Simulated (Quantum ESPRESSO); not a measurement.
# Monolayer CdCl2: surface electronic structure, part 7 of 8

Wanted: the bands by layer, the work function or ionisation potential, and valence spectra of monolayer CdCl2. Spin–orbit coupling is left out of the bands unless a step names it.

Quantum ESPRESSO 7.5; DFT, PBEsol, plane waves, ultrasoft GBRV pseudopotentials, scalar-relativistic.

So far. Step 2 (The crystal that the slab is cut from): At this level the gap is 2.90 eV on the k-mesh of the self-consistent run, which can miss the band edges.

### 10. Projected DOS and spectra

projwfc.x splits the states by atom and shell, which the spectra need, since each shell has its own cross section.

projwfc.in

```
&projwfc
  prefix = 'pes'
  outdir = './tmp'
  filpdos = 'pes'
  ngauss = 0
  degauss = 0.00882
  DeltaE = 0.05
  Emin = -33.0
  Emax = 9.0
/
```

On the command line:

```sh
$ OMP_NUM_THREADS=1 mpirun -n 4 projwfc.x -in projwfc.in > projwfc.out
```

Log:

```text
[banner, memory and clock lines left out]
Program PROJWFC v.7.5 starts

          URL

     ./tmp/pes.save/

     IMPORTANT: XC functional enforced from input :
     Exchange-correlation= PBESOL
                           (   1   4  10   8   0   0   0)
     Any further DFT definition will be discarded
     Please, verify this is what you really want

     Check: negative core charge=   -0.000001

     negative rho (up, down):  5.103E-02 0.000E+00

     Gaussian broadening (read from input): ngauss,degauss=   0    0.008820

     Calling projwave ....
     one sub-group per band group will be used

     linear algebra parallelized on   4 procs

  Problem Sizes
  natomwfc =           17
  nx       =            9
  nbnd     =           21
  nkstot   =           10
  npwx     =         2177
  nkb      =           54

     Atomic states used for projection
     (read from pseudopotential files):

     state #   1: atom   1 (Cl ), wfc  1 (l=0 m= 1)
     state #   2: atom   1 (Cl ), wfc  2 (l=1 m= 1)
     state #   3: atom   1 (Cl ), wfc  2 (l=1 m= 2)
     state #   4: atom   1 (Cl ), wfc  2 (l=1 m= 3)
     state #   5: atom   2 (Cd ), wfc  1 (l=2 m= 1)
     state #   6: atom   2 (Cd ), wfc  1 (l=2 m= 2)
     state #   7: atom   2 (Cd ), wfc  1 (l=2 m= 3)
     state #   8: atom   2 (Cd ), wfc  1 (l=2 m= 4)
     state #   9: atom   2 (Cd ), wfc  1 (l=2 m= 5)
     state #  10: atom   2 (Cd ), wfc  2 (l=0 m= 1)
     state #  11: atom   2 (Cd ), wfc  3 (l=1 m= 1)
     state #  12: atom   2 (Cd ), wfc  3 (l=1 m= 2)
     state #  13: atom   2 (Cd ), wfc  3 (l=1 m= 3)
     state #  14: atom   3 (Cl ), wfc  1 (l=0 m= 1)
     state #  15: atom   3 (Cl ), wfc  2 (l=1 m= 1)
     state #  16: atom   3 (Cl ), wfc  2 (l=1 m= 2)
     state #  17: atom   3 (Cl ), wfc  2 (l=1 m= 3)

 k =   0.0000000000  0.0000000000  0.0000000000
==== e(   1) =   -18.31462 eV ====
     psi = 0.435*[#   1]+0.435*[#  14]+0.125*[#  10]+0.002*[#   2]+0.002*[#  15]

    |psi|^2 = 0.999
==== e(   2) =   -18.10738 eV ====
     psi = 0.424*[#   1]+0.424*[#  14]+0.117*[#  11]+0.031*[#   8]+0.001*[#   2]
          +0.001*[#  15]
    |psi|^2 = 0.999
==== e(   3) =   -11.61996 eV ====
     psi = 0.457*[#   6]+0.457*[#   7]+0.039*[#   4]+0.039*[#  16]+0.002*[#   3]
          +0.002*[#  17]+0.001*[#  12]+0.001*[#  13]
    |psi|^2 = 0.998
==== e(   4) =   -11.61996 eV ====
     psi = 0.457*[#   6]+0.457*[#   7]+0.039*[#   4]+0.039*[#  16]+0.002*[#   3]
          +0.002*[#  17]+0.001*[#  12]+0.001*[#  13]
    |psi|^2 = 0.998
==== e(   5) =   -11.35711 eV ====
     psi = 0.966*[#   5]+0.015*[#   2]+0.015*[#  15]+0.002*[#  10]
    |psi|^2 = 0.998
==== e(   6) =   -11.33732 eV ====
     psi = 0.903*[#   8]+0.030*[#   2]+0.030*[#  15]+0.012*[#   1]+0.012*[#  14]
          +0.012*[#  11]
    |psi|^2 = 0.998
==== e(   7) =   -11.14817 eV ====
     psi = 0.999*[#   9]
    |psi|^2 = 0.999
==== e(   8) =    -7.33801 eV ====
     psi = 0.355*[#   2]+0.355*[#  15]+0.205*[#  10]+0.030*[#   5]+0.026*[#   1]
          +0.026*[#  14]
    |psi|^2 = 0.997
==== e(   9) =    -6.19626 eV ====
     psi = 0.293*[#   4]+0.293*[#  16]+0.128*[#   3]+0.128*[#  17]+0.057*[#  12]
          +0.057*[#  13]+0.021*[#   6]+0.021*[#   7]
    |psi|^2 = 0.999
==== e(  10) =    -6.19626 eV ====
     psi = 0.293*[#   4]+0.293*[#  16]+0.128*[#   3]+0.128*[#  17]+0.057*[#  12]
          +0.057*[#  13]+0.021*[#   6]+0.021*[#   7]
    |psi|^2 = 0.999
==== e(  11) =    -5.44753 eV ====
     psi = 0.467*[#   2]+0.467*[#  15]+0.062*[#   8]
    |psi|^2 = 0.998
==== e(  12) =    -5.19676 eV ====
     psi = 0.352*[#   3]+0.352*[#  17]+0.126*[#   4]+0.126*[#  16]+0.021*[#   6]
          +0.021*[#   7]
    |psi|^2 = 0.999
==== e(  13) =    -5.19676 eV ====
     psi = 0.352*[#   3]+0.352*[#  17]+0.126*[#   4]+0.126*[#  16]+0.021*[#   6]
          +0.021*[#   7]
    |psi|^2 = 0.999
==== e(  14) =    -1.57996 eV ====
     psi = 0.646*[#  10]+0.120*[#   2]+0.120*[#  15]+0.037*[#   1]+0.037*[#  14]
          +0.002*[#   5]
    |psi|^2 = 0.962
==== e(  15) =     0.71457 eV ====
     psi = 0.814*[#  11]+0.060*[#   1]+0.060*[#  14]+0.002*[#   8]+0.001*[#   2]
          +0.001*[#  15]
    |psi|^2 = 0.937
==== e(  16) =     2.24655 eV ====
     psi = 0.004*[#  10]+0.001*[#   2]+0.001*[#  15]
    |psi|^2 = 0.007
[...]
psi = 0.003*[#  10]+0.002*[#   2]+0.002*[#  15]
[...]
psi = 0.003*[#  10]
[...]
psi = 0.009*[#  11]
[...]
psi = 0.370*[#  12]+0.370*[#  13]+0.037*[#   4]+0.037*[#  16]+0.015*[#   3]
          +0.015*[#  17]
[...]
k =   0.0000000000  0.1666666667  0.0000000000
[...]
psi = 0.431*[#   1]+0.431*[#  14]+0.101*[#  10]+0.015*[#  12]+0.015*[#  13]
          +0.002*[#   6]+0.002*[#   7]+0.002*[#   2]+0.002*[#  15]
[...]
psi = 0.425*[#   1]+0.425*[#  14]+0.103*[#  11]+0.027*[#   8]+0.006*[#  12]
          +0.006*[#  13]+0.002*[#   6]+0.002*[#   7]
[...]
psi = 0.457*[#   6]+0.457*[#   7]+0.039*[#   4]+0.039*[#  16]+0.002*[#   3]
          +0.002*[#  17]
[...]
+0.027*[#   5]+0.003*[#  10]+0.003*[#   2]+0.003*[#  15]+0.002*[#   3]
          +0.002*[#  17]
[...]
+0.012*[#  15]+0.002*[#  10]+0.001*[#   1]+0.001*[#  14]
[...]
+0.025*[#  15]+0.012*[#   1]+0.012*[#  14]+0.009*[#  11]+0.001*[#   4]
          +0.001*[#  16]
[...]
psi = 0.995*[#   9]+0.002*[#   3]+0.002*[#  17]
[...]
+0.024*[#   1]+0.024*[#  14]+0.015*[#   5]+0.007*[#   6]+0.007*[#   7]
          +0.005*[#  11]
[...]
+0.103*[#  15]+0.062*[#  12]+0.062*[#  13]+0.023*[#  11]+0.014*[#   6]
          +0.014*[#   7]+0.009*[#   5]+0.002*[#   1]+0.002*[#  14]
[...]
+0.053*[#  13]+0.024*[#   6]+0.024*[#   7]+0.001*[#   9]
[...]
+0.064*[#  17]+0.047*[#   8]+0.006*[#   6]+0.006*[#   7]+0.002*[#  11]
          +0.002*[#   5]
[...]
+0.027*[#  16]+0.012*[#   6]+0.012*[#   7]+0.011*[#   8]
[...]
+0.018*[#   7]+0.002*[#   9]
[...]
+0.019*[#   4]+0.019*[#  16]+0.017*[#  12]+0.017*[#  13]+0.011*[#  11]
          +0.003*[#   3]+0.003*[#  17]+0.001*[#   5]
[...]
+0.003*[#  10]+0.002*[#  12]+0.002*[#  13]+0.002*[#   8]
[...]
+0.002*[#  11]+0.002*[#   3]+0.002*[#  17]+0.001*[#   2]+0.001*[#  15]

[...]
+0.002*[#   3]+0.002*[#  17]+0.002*[#  11]
[...]
+0.047*[#  16]+0.032*[#   1]+0.032*[#  14]
[...]
+0.012*[#  14]+0.002*[#   2]+0.002*[#   8]+0.002*[#  15]
[...]
+0.001*[#   3]+0.001*[#  15]+0.001*[#  17]
[...]
psi = 0.001*[#  10]
[...]
psi = 0.387*[#  12]+0.387*[#  13]+0.037*[#   4]+0.037*[#  16]
[...]
psi = 0.008*[#  11]+0.003*[#  10]
[...]
k =   0.1666666667  0.1666666667  0.0000000000
[...]
+0.003*[#   6]+0.003*[#   7]+0.001*[#   2]+0.001*[#  15]
[...]
+0.012*[#  13]+0.004*[#   6]+0.004*[#   7]
[...]
+0.002*[#   2]+0.002*[#   3]+0.002*[#  15]+0.002*[#  17]
[...]
+0.002*[#   1]+0.002*[#  14]+0.001*[#   9]
[...]
+0.005*[#   9]+0.001*[#  10]
[...]
+0.001*[#  12]+0.001*[#  13]
[...]
+0.001*[#  10]+0.001*[#  12]+0.001*[#  13]
[...]
+0.015*[#  16]+0.009*[#   6]+0.009*[#   7]+0.009*[#   8]
[...]
+0.005*[#   3]+0.005*[#  17]
[...]
psi = 0.024*[#  12]+0.024*[#  13]+0.001*[#   3]+0.001*[#  17]
[...]
k =   0.1666666667  0.3333333333  0.0000000000
[...]
+0.001*[#   1]+0.001*[#  14]
[...]
+0.003*[#   3]+0.003*[#  17]
[...]
+0.010*[#   4]+0.010*[#  16]
[...]
+0.001*[#   3]+0.001*[#  17]
[...]
+0.002*[#   2]+0.002*[#  15]
[...]
+0.001*[#   3]+0.001*[#  17]
[...]
+0.001*[#   2]+0.001*[#  15]
[...]
k =   0.1666666667 -0.5000000000  0.0000000000
[...]
+0.002*[#   5]+0.001*[#  10]
[...]
+0.003*[#   7]+0.002*[#   5]+0.001*[#  12]+0.001*[#  13]
[...]
+0.076*[#  13]+0.010*[#   1]+0.010*[#  14]+0.003*[#   9]
[...]
+0.003*[#   7]+0.002*[#   1]+0.002*[#  14]+0.002*[#  10]
[...]
psi = 0.008*[#  12]+0.008*[#  13]+0.003*[#  11]
[...]
k =   0.3333333333  0.3333333333  0.0000000000
[...]
+0.006*[#   1]+0.006*[#  14]+0.005*[#   6]+0.005*[#   7]
[...]
+0.003*[#   1]+0.003*[#  14]
[...]
+0.004*[#   6]+0.004*[#   7]
[...]
+0.006*[#  12]+0.006*[#  13]
[...]
+0.002*[#   2]+0.002*[#  15]+0.001*[#   1]+0.001*[#  14]
[...]
psi = 0.008*[#  12]+0.008*[#  13]+0.002*[#   3]+0.002*[#  17]
[...]
psi = 0.003*[#  10]
[...]
k =   0.3333333333 -0.5000000000  0.0000000000
[...]
+0.011*[#   6]+0.011*[#   7]+0.011*[#  10]+0.004*[#   8]
[...]
+0.002*[#  11]
[...]
+0.003*[#  14]
[...]
+0.008*[#  14]+0.004*[#   2]+0.004*[#  15]+0.001*[#   4]+0.001*[#  10]
[...]
+0.008*[#   2]+0.008*[#  15]+0.003*[#  12]+0.003*[#  13]
[...]
+0.014*[#   5]+0.009*[#  11]+0.006*[#   6]+0.006*[#   7]+0.005*[#   1]
          +0.005*[#  14]+0.002*[#   8]
[...]
+0.018*[#  15]+0.018*[#  12]+0.018*[#  13]+0.011*[#   6]+0.011*[#   7]
          +0.005*[#  10]+0.001*[#   5]
[...]
+0.061*[#  13]+0.008*[#   1]+0.008*[#  14]+0.007*[#   9]+0.002*[#   6]
          +0.002*[#   7]
[...]
+0.030*[#  13]+0.021*[#   8]+0.012*[#  11]+0.006*[#   5]+0.004*[#   1]
          +0.004*[#  14]+0.004*[#   6]+0.004*[#   7]
[...]
+0.004*[#   6]+0.004*[#   7]
[...]
+0.002*[#   6]+0.002*[#   7]
[...]
+0.018*[#  12]+0.018*[#  13]+0.010*[#   1]+0.010*[#  14]+0.003*[#  11]

[...]
+0.037*[#  14]+0.013*[#   3]+0.013*[#  17]+0.002*[#   6]+0.002*[#   7]

[...]
+0.022*[#   4]+0.022*[#  16]+0.020*[#   1]+0.020*[#  14]+0.013*[#  11]
          +0.002*[#   6]+0.002*[#   7]
[...]
+0.001*[#  15]+0.001*[#   1]+0.001*[#  14]
[...]
+0.006*[#   1]+0.006*[#  14]+0.004*[#  10]+0.001*[#   8]
[...]
+0.002*[#  13]
[...]
k =  -0.5000000000 -0.5000000000  0.0000000000
[...]
+0.016*[#   7]
[...]
+0.016*[#   7]
[...]
psi = 0.942*[#   8]+0.026*[#   4]+0.026*[#  16]+0.003*[#  11]
[...]
psi = 0.960*[#   9]+0.019*[#   3]+0.019*[#  17]
[...]
psi = 0.971*[#   5]+0.012*[#   4]+0.012*[#  16]+0.005*[#  10]
[...]
psi = 0.475*[#   6]+0.475*[#   7]+0.013*[#   1]+0.013*[#  14]+0.008*[#   2]
          +0.008*[#  15]+0.003*[#  12]+0.003*[#  13]
[...]
psi = 0.475*[#   6]+0.475*[#   7]+0.013*[#   1]+0.013*[#  14]+0.008*[#   2]
          +0.008*[#  15]+0.003*[#  12]+0.003*[#  13]
[...]
psi = 0.330*[#   4]+0.330*[#  16]+0.309*[#  10]+0.027*[#   5]
[...]
psi = 0.382*[#   4]+0.382*[#  16]+0.180*[#  11]+0.054*[#   8]
[...]
psi = 0.434*[#   2]+0.434*[#  15]+0.052*[#  12]+0.052*[#  13]+0.007*[#   1]
          +0.007*[#  14]+0.006*[#   6]+0.006*[#   7]
[...]
psi = 0.434*[#   2]+0.434*[#  15]+0.052*[#  12]+0.052*[#  13]+0.007*[#   1]
          +0.007*[#  14]+0.006*[#   6]+0.006*[#   7]
[...]
psi = 0.478*[#   3]+0.478*[#  17]+0.039*[#   9]
[...]
psi = 0.499*[#   3]+0.499*[#  17]
[...]
==== e(  14) =     0.78244 eV ====
     psi = 0.626*[#  10]+0.154*[#   4]+0.154*[#  16]+0.001*[#   5]
    |psi|^2 = 0.934
==== e(  15) =     1.71898 eV ====
     psi = 0.339*[#  12]+0.339*[#  13]+0.048*[#   2]+0.048*[#  15]+0.036*[#   1]
          +0.036*[#  14]+0.003*[#   6]+0.003*[#   7]
    |psi|^2 = 0.850
==== e(  16) =     1.71898 eV ====
     psi = 0.339*[#  12]+0.339*[#  13]+0.048*[#   2]+0.048*[#  15]+0.036*[#   1]
          +0.036*[#  14]+0.003*[#   6]+0.003*[#   7]
    |psi|^2 = 0.850
==== e(  17) =     4.55105 eV ====
     psi = 0.002*[#   3]+0.002*[#  17]
    |psi|^2 = 0.005
==== e(  18) =     5.75926 eV ====
     psi = 0.245*[#  11]+0.018*[#   4]+0.018*[#  16]+0.002*[#   8]
    |psi|^2 = 0.283
==== e(  19) =     5.86193 eV ====
     psi = 0.040*[#  10]+0.003*[#   4]+0.003*[#  16]
    |psi|^2 = 0.046
==== e(  20) =     6.10339 eV ====
     psi = 0.015*[#  12]+0.015*[#  13]+0.003*[#   2]+0.003*[#  15]+0.002*[#   1]
          +0.002*[#  14]
    |psi|^2 = 0.041
==== e(  21) =     6.10556 eV ====
     psi = 0.014*[#  12]+0.014*[#  13]+0.003*[#   2]+0.003*[#  15]+0.002*[#   1]
          +0.002*[#  14]
    |psi|^2 = 0.038

Lowdin Charges:

     Atom #   1: total charge =   7.1483, s =  1.8059,
     Atom #   1: total charge =   7.1483, p =  5.3425, pz=  1.7844, px=  1.9257, py=  1.6323,
     Atom #   1: total charge =   7.1483, d =  0.0000, dz2=  0.0000, dxz=  0.0000, dyz=  0.0000, dx2-y2=  0.0000, dxy=  0.0000,
     Atom #   2: total charge =  11.6485, s =  0.6407,
     Atom #   2: total charge =  11.6485, p =  1.0389, pz=  0.3299, px=  0.3545, py=  0.3545,
     Atom #   2: total charge =  11.6485, d =  9.9689, dz2=  1.9962, dxz=  1.9915, dyz=  1.9915, dx2-y2=  1.9925, dxy=  1.9973,
     Atom #   3: total charge =   7.1483, s =  1.8059,
     Atom #   3: total charge =   7.1483, p =  5.3425, pz=  1.7844, px=  1.6323, py=  1.9257,
     Atom #   3: total charge =   7.1483, d =  0.0000, dz2=  0.0000, dxz=  0.0000, dyz=  0.0000, dx2-y2=  0.0000, dxy=  0.0000,
     Spilling Parameter:   0.0021
```

Wall time 1.1 s (4 MPI ranks of Arm Neoverse V1, shared host).

This step gave:

```yaml
gap_from_the_dos_mesh: 3.617 eV
share_of_occupied_states_in_no_projected_shell: 0.002 of the occupied states in the window
```

The DOS has structure finer than the step of the table below, so its rows give means over 1 eV, whole bins alone (the curve runs from -13.5 to 9.35 eV). Peaks (eV: height): total -13.0: 14.1, -6.1: 20.9, -0.6: 8.99, 9.1: 6.87; Cl 3p -2.9: 2.08, -1.6: 4.39, -1.2: 4.5, -0.6: 8.47; Cd 4d -6.1: 20.2; Cl 3s -13.0: 12.1; Cd 5p 7.4: 2.77, 7.9: 2.08, 8.3: 1.53, 9.0: 1.72.

Table of DOS by E, zero at the valence-band maximum; means over each step; values in states/eV/cell:

| E (eV) | total | Cl 3p | Cd 4d | Cl 3s | Cd 5p | Cd 5s |
| --- | --- | --- | --- | --- | --- | --- |
| -8 | 0 | 0 | 0 | 0 | 0 | 0 |
| -7 | 0.365 | 0.0277 | 0.335 | 2.5e-4 | 3.8e-4 | 4.2e-4 |
| -6 | 9.63 | 0.374 | 9.13 | 0.0739 | 0.0223 | 0.0153 |
| -5 | 3.2e-5 | 0 | 3.1e-5 | 0 | 0 | 0 |
| -4 | 0.00774 | 0.00511 | 2.0e-4 | 1.8e-5 | 3.9e-5 | 0.00234 |
| -3 | 1.55 | 1.02 | 0.0381 | 0.0320 | 0.0457 | 0.401 |
| -2 | 1.64 | 1.25 | 0.0434 | 0.0336 | 0.208 | 0.103 |
| -1 | 5.03 | 4.38 | 0.204 | 0.0225 | 0.406 | 0.00955 |
| 0 | 3.77 | 3.62 | 0.124 | 0.00238 | 0.0133 | 0.00161 |
| 1 | 0 | 0 | 0 | 0 | 0 | 0 |
| 2 | 0 | 0 | 0 | 0 | 0 | 0 |
| 3 | 0.00819 | 0.00197 | 0 | 6.1e-4 | 0 | 0.00529 |
| 4 | 0.566 | 0.142 | 5.5e-4 | 0.0403 | 0.0324 | 0.335 |
| 5 | 0.994 | 0.250 | 3.2e-4 | 0.0557 | 0.0820 | 0.583 |
| 6 | 0.661 | 0.136 | 8.1e-4 | 0.0340 | 0.200 | 0.256 |
| 7 | 1.81 | 0.175 | 0.00554 | 0.113 | 1.15 | 0.0273 |
| 8 | 3.52 | 0.275 | 0.00631 | 0.0558 | 1.36 | 0.0647 |

Side by side:

| quantity | this run | base run | difference |
| --- | --- | --- | --- |
| gap from the DOS mesh (eV) | 3.617 | 3.677 | -0.0600 |

One result that differs is the gap from the DOS mesh, 3.62 eV against 3.68 eV.

[end of part 7 of 8]

[Logs are printed without paths, hosts, clocks, repeated set-up lines and the standing remarks that a program may print on its own settings, such as how far it seeks lower states.]

[Hosts, paths, dates, database ids (printed as entryN), source tags and the programs' standing remarks are cut or masked in the printed files.]

[Maps of the electrostatic potential energy from the unnamed code leave out the sawtooth potential of an applied field or a dipole correction, so their vacuum need not be flat; work functions include it.]
